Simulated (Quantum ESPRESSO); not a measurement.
## CrCoO4: parallel and opposed starts

Aim: find out which collinear order of CrCoO4 costs least.

Method: PBEsol; plane waves with GBRV 1.5 PBEsol potentials, no spin-orbit coupling, in Quantum ESPRESSO 7.5.

### Step 1. Starting point

Symmetry: Cmcm, No. 63, orthorhombic system. Conventional cell: a = 5.524 Å, b = 8.308 Å, c = 6.234 Å, α = 90.00°, β = 90.00°, γ = 90.00°. Cr has 4 O at 1.67 to 1.68 Å nearest. Nearest to Co lie 6 O at 2.00 to 2.10 Å. Nearest to O lie 1 Cr at 1.67 Å and 1 Co at 2.00 Å. Nearest to O lie 1 Cr at 1.68 Å and 2 Co at 2.10 Å. Farther neighbours and most contacts between anions are not listed.

The cell comes from the Crystallography Open Database.

### Step 2. Run 1, typed as ferro ++++

The signs are those of the starting moments on the seeded atoms, the atoms that are given a moment.

Contents of pw.in:

```
&CONTROL
  calculation = 'scf'
  prefix = 'pwscf'
  outdir = './tmp'
  pseudo_dir = './pseudo'
  disk_io = 'nowf'
/
&SYSTEM
  ibrav = 0
  nat = 12
  ntyp = 3
  ecutwfc = 40
  ecutrho = 280
  nbnd = 77
  occupations = 'smearing'
  smearing = 'fd'
  degauss = 0.00367493
  nspin = 2
  starting_magnetization(1) = 0.2143
  starting_magnetization(2) = 0.1765
  starting_magnetization(3) = 0
/
&ELECTRONS
  conv_thr = 2.4d-08
  electron_maxstep = 150
  mixing_beta = 0.3
/
ATOMIC_SPECIES
Cr     51.9961 cr_pbesol_v1.5.uspp.F.UPF
Co     58.9332 co_pbesol_v1.2.uspp.F.UPF
O      15.9990 o_pbesol_v1.2.uspp.F.UPF
CELL_PARAMETERS angstrom
   2.7620000000   -4.1540000000    0.0000000000
   2.7620000000    4.1540000000    0.0000000000
   0.0000000000    0.0000000000    6.2340000000
ATOMIC_POSITIONS crystal
Cr      0.6430000000    0.3570000000    0.2500000000
Cr      0.3570000000    0.6430000000    0.7500000000
Co      0.0000000000    0.0000000000    0.0000000000
Co      0.0000000000    0.0000000000    0.5000000000
O       0.7600000000    0.2400000000    0.0330000000
O       0.2400000000    0.7600000000    0.5330000000
O       0.2400000000    0.7600000000    0.9670000000
O       0.7600000000    0.2400000000    0.4670000000
O       0.7780000000    0.7220000000    0.2500000000
O       0.2220000000    0.2780000000    0.7500000000
O       0.7220000000    0.7780000000    0.7500000000
O       0.2780000000    0.2220000000    0.2500000000
K_POINTS automatic
4 4 4 0 0 0
```

On the command line:

```sh
$ OMP_NUM_THREADS=1 mpirun -n 4 pw.x -nk 4 -in pw.in > pw.out
```

Output:

```text
Program PWSCF v.7.5 starts

     Message from routine setup:
     using ibrav=0 with symmetry is DISCOURAGED, use correct ibrav instead

     K-points division:     npool     =       4
     Subspace diagonalization in iterative solution of the eigenvalue problem:

     G-vector sticks info
     --------------------
     sticks:   dense  smooth     PW     G-vecs:    dense   smooth      PW
     Sum        1827    1035    323                76365    32977    5553

     Using Slab Decomposition

     bravais-lattice index     =            0
     lattice parameter (alat)  =       9.4268  a.u.
     unit-cell volume          =     965.3472 (a.u.)^3
     number of atoms/cell      =           12
     number of atomic types    =            3
     number of electrons       =       110.00
     number of Kohn-Sham states=           77
     kinetic-energy cutoff     =      40.0000  Ry
     charge density cutoff     =     280.0000  Ry
     scf convergence threshold =      2.4E-08
     mixing beta               =       0.3000
     number of iterations used =            8  plain     mixing
     Exchange-correlation= SLA  PW   PSX  PSC
                           (   1   4  10   8   0   0   0)

     celldm(1)=   9.426753  celldm(2)=   0.000000  celldm(3)=   0.000000
     celldm(4)=   0.000000  celldm(5)=   0.000000  celldm(6)=   0.000000

     crystal axes: (cart. coord. in units of alat)
               a(1) = (   0.553682  -0.832728   0.000000 )
               a(2) = (   0.553682   0.832728   0.000000 )
               a(3) = (   0.000000   0.000000   1.249694 )

     reciprocal axes: (cart. coord. in units 2 pi/alat)
               b(1) = (  0.903045 -0.600436  0.000000 )
               b(2) = (  0.903045  0.600436 -0.000000 )
               b(3) = ( -0.000000  0.000000  0.800196 )

     PseudoPot. # 1 for Cr read from file:
     cr_pbesol_v1.5.uspp.F.UPF
     Pseudo is Ultrasoft + core correction, Zval = 14.0
     Generated by new atomic code, or converted to UPF format
     Using radial grid of  857 points,  6 beta functions with:
                l(1) =   0
                l(2) =   0
                l(3) =   1
                l(4) =   1
                l(5) =   2
                l(6) =   2
     Q(r) pseudized with  8 coefficients,  rinner =    0.950   0.950   0.950
                                                       0.950   0.950

     PseudoPot. # 2 for Co read from file:
     co_pbesol_v1.2.uspp.F.UPF
     Pseudo is Ultrasoft + core correction, Zval = 17.0
     Generated by new atomic code, or converted to UPF format
     Using radial grid of  863 points,  6 beta functions with:
                l(1) =   0
                l(2) =   0
                l(3) =   1
                l(4) =   1
                l(5) =   2
                l(6) =   2
     Q(r) pseudized with  8 coefficients,  rinner =    1.200   1.200   1.200
                                                       1.200   1.200

     PseudoPot. # 3 for O  read from file:
     o_pbesol_v1.2.uspp.F.UPF
     Pseudo is Ultrasoft + core correction, Zval =  6.0
     Generated by new atomic code, or converted to UPF format
     Using radial grid of  737 points,  5 beta functions with:
                l(1) =   0
                l(2) =   0
                l(3) =   1
                l(4) =   1
                l(5) =   2
     Q(r) pseudized with  8 coefficients,  rinner =    0.900   0.900   0.900
                                                       0.900   0.900

     atomic species   valence    mass     pseudopotential
     Cr               14.00    51.99610     Cr( 1.00)
     Co               17.00    58.93320     Co( 1.00)
     O                 6.00    15.99900     O ( 1.00)

     Starting magnetic structure
     atomic species   magnetization
     Cr              0.214
     Co              0.176
     O               0.000

      8 Sym. Ops., with inversion, found ( 4 have fractional translation)

   Cartesian axes

     site n.     atom                  positions (alat units)
         1        Cr     tau(   1) = (   0.5536820  -0.2381603   0.3124234  )
         2        Cr     tau(   2) = (   0.5536820   0.2381603   0.9372702  )
         3        Co     tau(   3) = (   0.0000000   0.0000000   0.0000000  )
         4        Co     tau(   4) = (   0.0000000   0.0000000   0.6248468  )
         5        O      tau(   5) = (   0.5536820  -0.4330186   0.0412399  )
         6        O      tau(   6) = (   0.5536820   0.4330186   0.6660867  )
         7        O      tau(   7) = (   0.5536820   0.4330186   1.2084538  )
         8        O      tau(   8) = (   0.5536820  -0.4330186   0.5836069  )
         9        O      tau(   9) = (   0.8305231  -0.0466328   0.3124234  )
        10        O      tau(  10) = (   0.2768410   0.0466328   0.9372702  )
        11        O      tau(  11) = (   0.8305231   0.0466328   0.9372702  )
        12        O      tau(  12) = (   0.2768410  -0.0466328   0.3124234  )

     number of k points=    21  Fermi-Dirac smearing, width (Ry)=  0.0037
                       cart. coord. in units 2pi/alat
        k(    1) = (   0.0000000   0.0000000   0.0000000), wk =   0.0156250
        k(    2) = (   0.0000000   0.0000000   0.2000490), wk =   0.0312500
        k(    3) = (   0.0000000   0.0000000  -0.4000981), wk =   0.0156250
        k(    4) = (   0.2257613   0.1501090   0.0000000), wk =   0.0625000
        k(    5) = (   0.2257613   0.1501090   0.2000490), wk =   0.1250000
        [... 16 further k-points ...]

     Dense  grid:    76365 G-vectors     FFT dimensions: (  54,  54,  64)

     Smooth grid:    32977 G-vectors     FFT dimensions: (  40,  40,  48)

     Check: negative core charge=   -0.000018
     Generating pointlists ...
     new r_m :   0.1377 (alat units)  1.2985 (a.u.) for type    1
     new r_m :   0.1658 (alat units)  1.5625 (a.u.) for type    2
     new r_m :   0.1377 (alat units)  1.2985 (a.u.) for type    3

     Initial potential from superposition of free atoms

     starting charge     105.9999, renormalised to     110.0000

     negative rho (up, down):  8.728E-04 5.546E-04
     Starting wfcs are   78 randomized atomic wfcs

     Self-consistent Calculation

     iteration #  1     ecut=    40.00 Ry     beta= 0.30
     Davidson diagonalization with overlap
     ethr =  1.00E-02,  avg # of iterations =  5.5

     negative rho (up, down):  0.000E+00 1.331E-03

     total energy              =   -1179.53526864 Ry
     estimated scf accuracy    <      61.34514300 Ry

     total magnetization       =     9.20 Bohr mag/cell
     absolute magnetization    =     9.21 Bohr mag/cell

     iteration #  2     ecut=    40.00 Ry     beta= 0.30
     Davidson diagonalization with overlap
     ethr =  1.00E-02,  avg # of iterations =  3.0

     negative rho (up, down):  1.915E-04 2.293E-03

     total energy              =   -1205.70765176 Ry
     estimated scf accuracy    <      89.99887622 Ry

     total magnetization       =     1.29 Bohr mag/cell
     absolute magnetization    =     1.51 Bohr mag/cell

     iteration #  3     ecut=    40.00 Ry     beta= 0.30
     Davidson diagonalization with overlap
     ethr =  1.00E-02,  avg # of iterations =  2.9

     negative rho (up, down):  3.522E-04 2.661E-03

     total energy              =   -1205.27148458 Ry
     estimated scf accuracy    <      31.11142388 Ry

     total magnetization       =     1.32 Bohr mag/cell
     absolute magnetization    =     1.61 Bohr mag/cell

     [... further iterations left out ...]

     iteration # 57     ecut=    40.00 Ry     beta= 0.30
     Davidson diagonalization with overlap
     ethr =  7.30E-10,  avg # of iterations =  2.0

     negative rho (up, down):  1.723E-03 1.715E-03

     total energy              =   -1205.16822350 Ry
     estimated scf accuracy    <       0.00000053 Ry

     total magnetization       =    -0.00 Bohr mag/cell
     absolute magnetization    =     0.02 Bohr mag/cell

     iteration # 58     ecut=    40.00 Ry     beta= 0.30
     Davidson diagonalization with overlap
     ethr =  4.84E-10,  avg # of iterations =  2.0

     negative rho (up, down):  1.720E-03 1.717E-03

     total energy              =   -1205.16822428 Ry
     estimated scf accuracy    <       0.00000010 Ry

     total magnetization       =    -0.00 Bohr mag/cell
     absolute magnetization    =     0.01 Bohr mag/cell

     iteration # 59     ecut=    40.00 Ry     beta= 0.30
     Davidson diagonalization with overlap
     ethr =  8.99E-11,  avg # of iterations =  2.0

     negative rho (up, down):  1.719E-03 1.718E-03

     total energy              =   -1205.16822445 Ry
     estimated scf accuracy    <       0.00000003 Ry

     total magnetization       =    -0.00 Bohr mag/cell
     absolute magnetization    =     0.00 Bohr mag/cell

     iteration # 60     ecut=    40.00 Ry     beta= 0.30
     Davidson diagonalization with overlap
     ethr =  2.62E-11,  avg # of iterations =  2.0

     negative rho (up, down):  1.719E-03 1.719E-03

     Magnetic moment per site  (integrated on atomic sphere of radius R)
     atom   1 (R=0.138)  charge=  9.7973  magn= -0.0001
     atom   2 (R=0.138)  charge=  9.7973  magn= -0.0001
     atom   3 (R=0.166)  charge= 14.3067  magn=  0.0004
     atom   4 (R=0.166)  charge= 14.3067  magn=  0.0004
     atom   5 (R=0.138)  charge=  4.5245  magn=  0.0000
     atom   6 (R=0.138)  charge=  4.5245  magn=  0.0000
     atom   7 (R=0.138)  charge=  4.5245  magn=  0.0000
     atom   8 (R=0.138)  charge=  4.5245  magn=  0.0000
     atom   9 (R=0.138)  charge=  4.5520  magn=  0.0001
     atom  10 (R=0.138)  charge=  4.5520  magn=  0.0001
     atom  11 (R=0.138)  charge=  4.5520  magn=  0.0001
     atom  12 (R=0.138)  charge=  4.5520  magn=  0.0001

     End of self-consistent calculation

     [... lines left out ...]
     the Fermi energy is     7.0735 ev

!    total energy              =   -1205.16822448 Ry
     estimated scf accuracy    <       0.00000002 Ry
     smearing contrib. (-TS)   =      -0.00617563 Ry
     internal energy E=F+TS    =   -1205.16204886 Ry

     The total energy is F=E-TS. E is the sum of the following terms:
     one-electron contribution =    -828.84910887 Ry
     hartree contribution      =     456.04041023 Ry
     xc contribution           =    -165.20630978 Ry
     ewald contribution        =    -667.14704044 Ry

     total magnetization       =     0.00 Bohr mag/cell
     absolute magnetization    =     0.00 Bohr mag/cell

     convergence has been achieved in  60 iterations

=------------------------------------------------------------------------------=
   JOB DONE.
=------------------------------------------------------------------------------=
```

The job ended after 7.1 min (4 MPI ranks of Arm Neoverse V1, shared host; peak memory 0.97 GiB).

Spin moment in the atom's sphere by atom:

```tsv
atom	spin moment in the atom's sphere (μB)
Cr1	-0.0001
Cr2	-0.0001
Co3	0.0004
Co4	0.0004
O5	0.0000
O6	0.0000
O7	0.0000
O8	0.0000
O9	0.0001
O10	0.0001
O11	0.0001
O12	0.0001
```

Read from the output:

```yaml
smearing_term_ts: 0.08402 eV
magnetization: 0 μB
absolute_magnetization: 0 μB
final_state: non-magnetic
```

Valence density in the bc plane of the conventional cell at fractional x = 0.000, with atoms of Cr and Co and O within 0.2 Å of it. It is the smooth field of the valence electrons, not physical close to the nuclei.

Ten steps, logarithmic in the rise over the least value, from '_' (0 e/Å³) to '@' (38 e/Å³), each cell a mean:
```
@@**::..--====::______________::++**++--..==%%
++--..__......______________..::==++==::..::==
....____________________..--++++----::..____..
________________________..++####++::..________
________________________..++####++::..________
....____________________..--++++--::::..____..
==--..__......____________..::::==++==::..::==
@@**::..--====::______________::++**++--..==%%
@@##::::==**++--..____________::==++++--..==@@
##++..::==++++--..____________..::--::....--**
::......::--------::..____________..______..::
________....--**##**::________________________
__________..==##**##--..______________________
________....--**##**::________________________
::......::--------::..____________________..::
##==..::==++++--..______________::--::....--**
@@**::::==**++--..____________..==++++--..==@@
```
Columns run along b (8.3 Å), rows up along c (6.2 Å), edges of the conventional cell, whose origin can differ from the input's. Atoms in or near the plane, at fractional coordinates: Cr at (0.36, 0.25), Cr at (0.64, 0.75), Co at (0.00, 0.00), Co at (0.00, 0.50), O at (0.24, 0.03), O at (0.76, 0.53), O at (0.76, 0.97), O at (0.24, 0.47).

[end of part 1 of 2]

[Logs and program files are shortened in this print: banners, set-up blocks, solver, clock and traceback lines can be left out without a mark of their own.]

[Logs are printed without paths, hosts, clocks, repeated set-up lines and the standing remarks that a program may print on its own settings, such as how far it seeks lower states.]

[Hosts, paths, dates, database ids (printed as entryN), source tags and the programs' standing remarks are cut or masked in the printed files.]

[Where a cell is said to come from a database of computed structures, the database is the Materials Project.]
